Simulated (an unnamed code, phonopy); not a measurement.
# Be2C: free energy at 300 K against volume, fitted and tested on a withheld row

The database entry behind the starting cell differs from later determinations by our own check (0.1 to 0.3 % short, probably kX units), so it need not match the best structure at ambient conditions.

System: Be2C, 2 Be and 1 C in the cell, space group Fm-3m. From the study “How Be2C (Fm-3m) expands on warming”.

Method: DFT RPBE, scalar-relativistic, plane waves, PAW (unnamed code).

Results; the value marked ? is withheld:

| volume (Å³/atom) | free energy at 300 K (meV/atom) |
| --- | --- |
| 6.9017 | 5.87 |
| 7.0057 | ? |
| 7.1592 | 5.46 |
| 7.2915 | 9.25 |
| 7.4263 | 15.60 |

What free energy at 300 K should the row at volume = 7.0057 Å³/atom hold? Fit a suitable law to the other rows.

**Law.** Energy against volume follows the Birch–Murnaghan form, which is a polynomial in the Eulerian strain: second order (which fixes B′ at 4), a parabola in t = (V/7.1592)^(−2/3) − 1. In symbols, E = c0 + c1 t + c2 t², with free energy at 300 K in meV/atom.

**Fit.** Least squares on 4 rows gives c0 = 5.4563, c1 = -204.494 and c2 = 8950.06.

| volume (Å³/atom) | t | computed | fit | computed − fit |
| --- | --- | --- | --- | --- |
| 6.9017 | 0.024721 | 5.87 | 5.871 | -0.001 |
| 7.1592 | 0 | 5.46 | 5.456 | 0.004 |
| 7.2915 | -0.012133 | 9.25 | 9.255 | -0.005 |
| 7.4263 | -0.024124 | 15.60 | 15.598 | 0.002 |

The slope vanishes at t = 0.01142, so the minimum lies at V = 7.1592 × (1 + t)^(−3/2) = 7.038 Å³/atom. There B = V d²E/dV² = (4/9)(1 + t)² (d²E/dt²) / V = 185 GPa.

**Prediction.** At volume = 7.0057 Å³/atom, t = 0.014554, so the law predicts 4.376 meV/atom. The computed value is 4.39 meV/atom, 0.014 above the prediction. The row lies between fitted rows, so this is an interpolation.

Measured cost of this study's runs, whether or not they are used above (unnamed code, RPBE, Be2C, 3 atoms), all on 4 threads of Arm Neoverse V2, shared host:

| run | k-mesh | cutoff | q-mesh | runs | wall time |
| --- | --- | --- | --- | --- | --- |
| SCF | 8×8×8 | 420 eV | – | 1 | 0.79 s |
| cell relaxation | 12×12×12 | 420 eV | – | 2 | 0.78 to 2.1 s each |
| DFPT phonons and thermal expansion | 12×12×12 | 487.2 eV | 2×2×2 | 1 | 1.7 min |

[Hosts, paths, dates, database ids (printed as entryN), source tags and the programs' standing remarks are cut or masked in the printed files.]

[A step with changed settings may run another functional than the one named; its input shows which.]
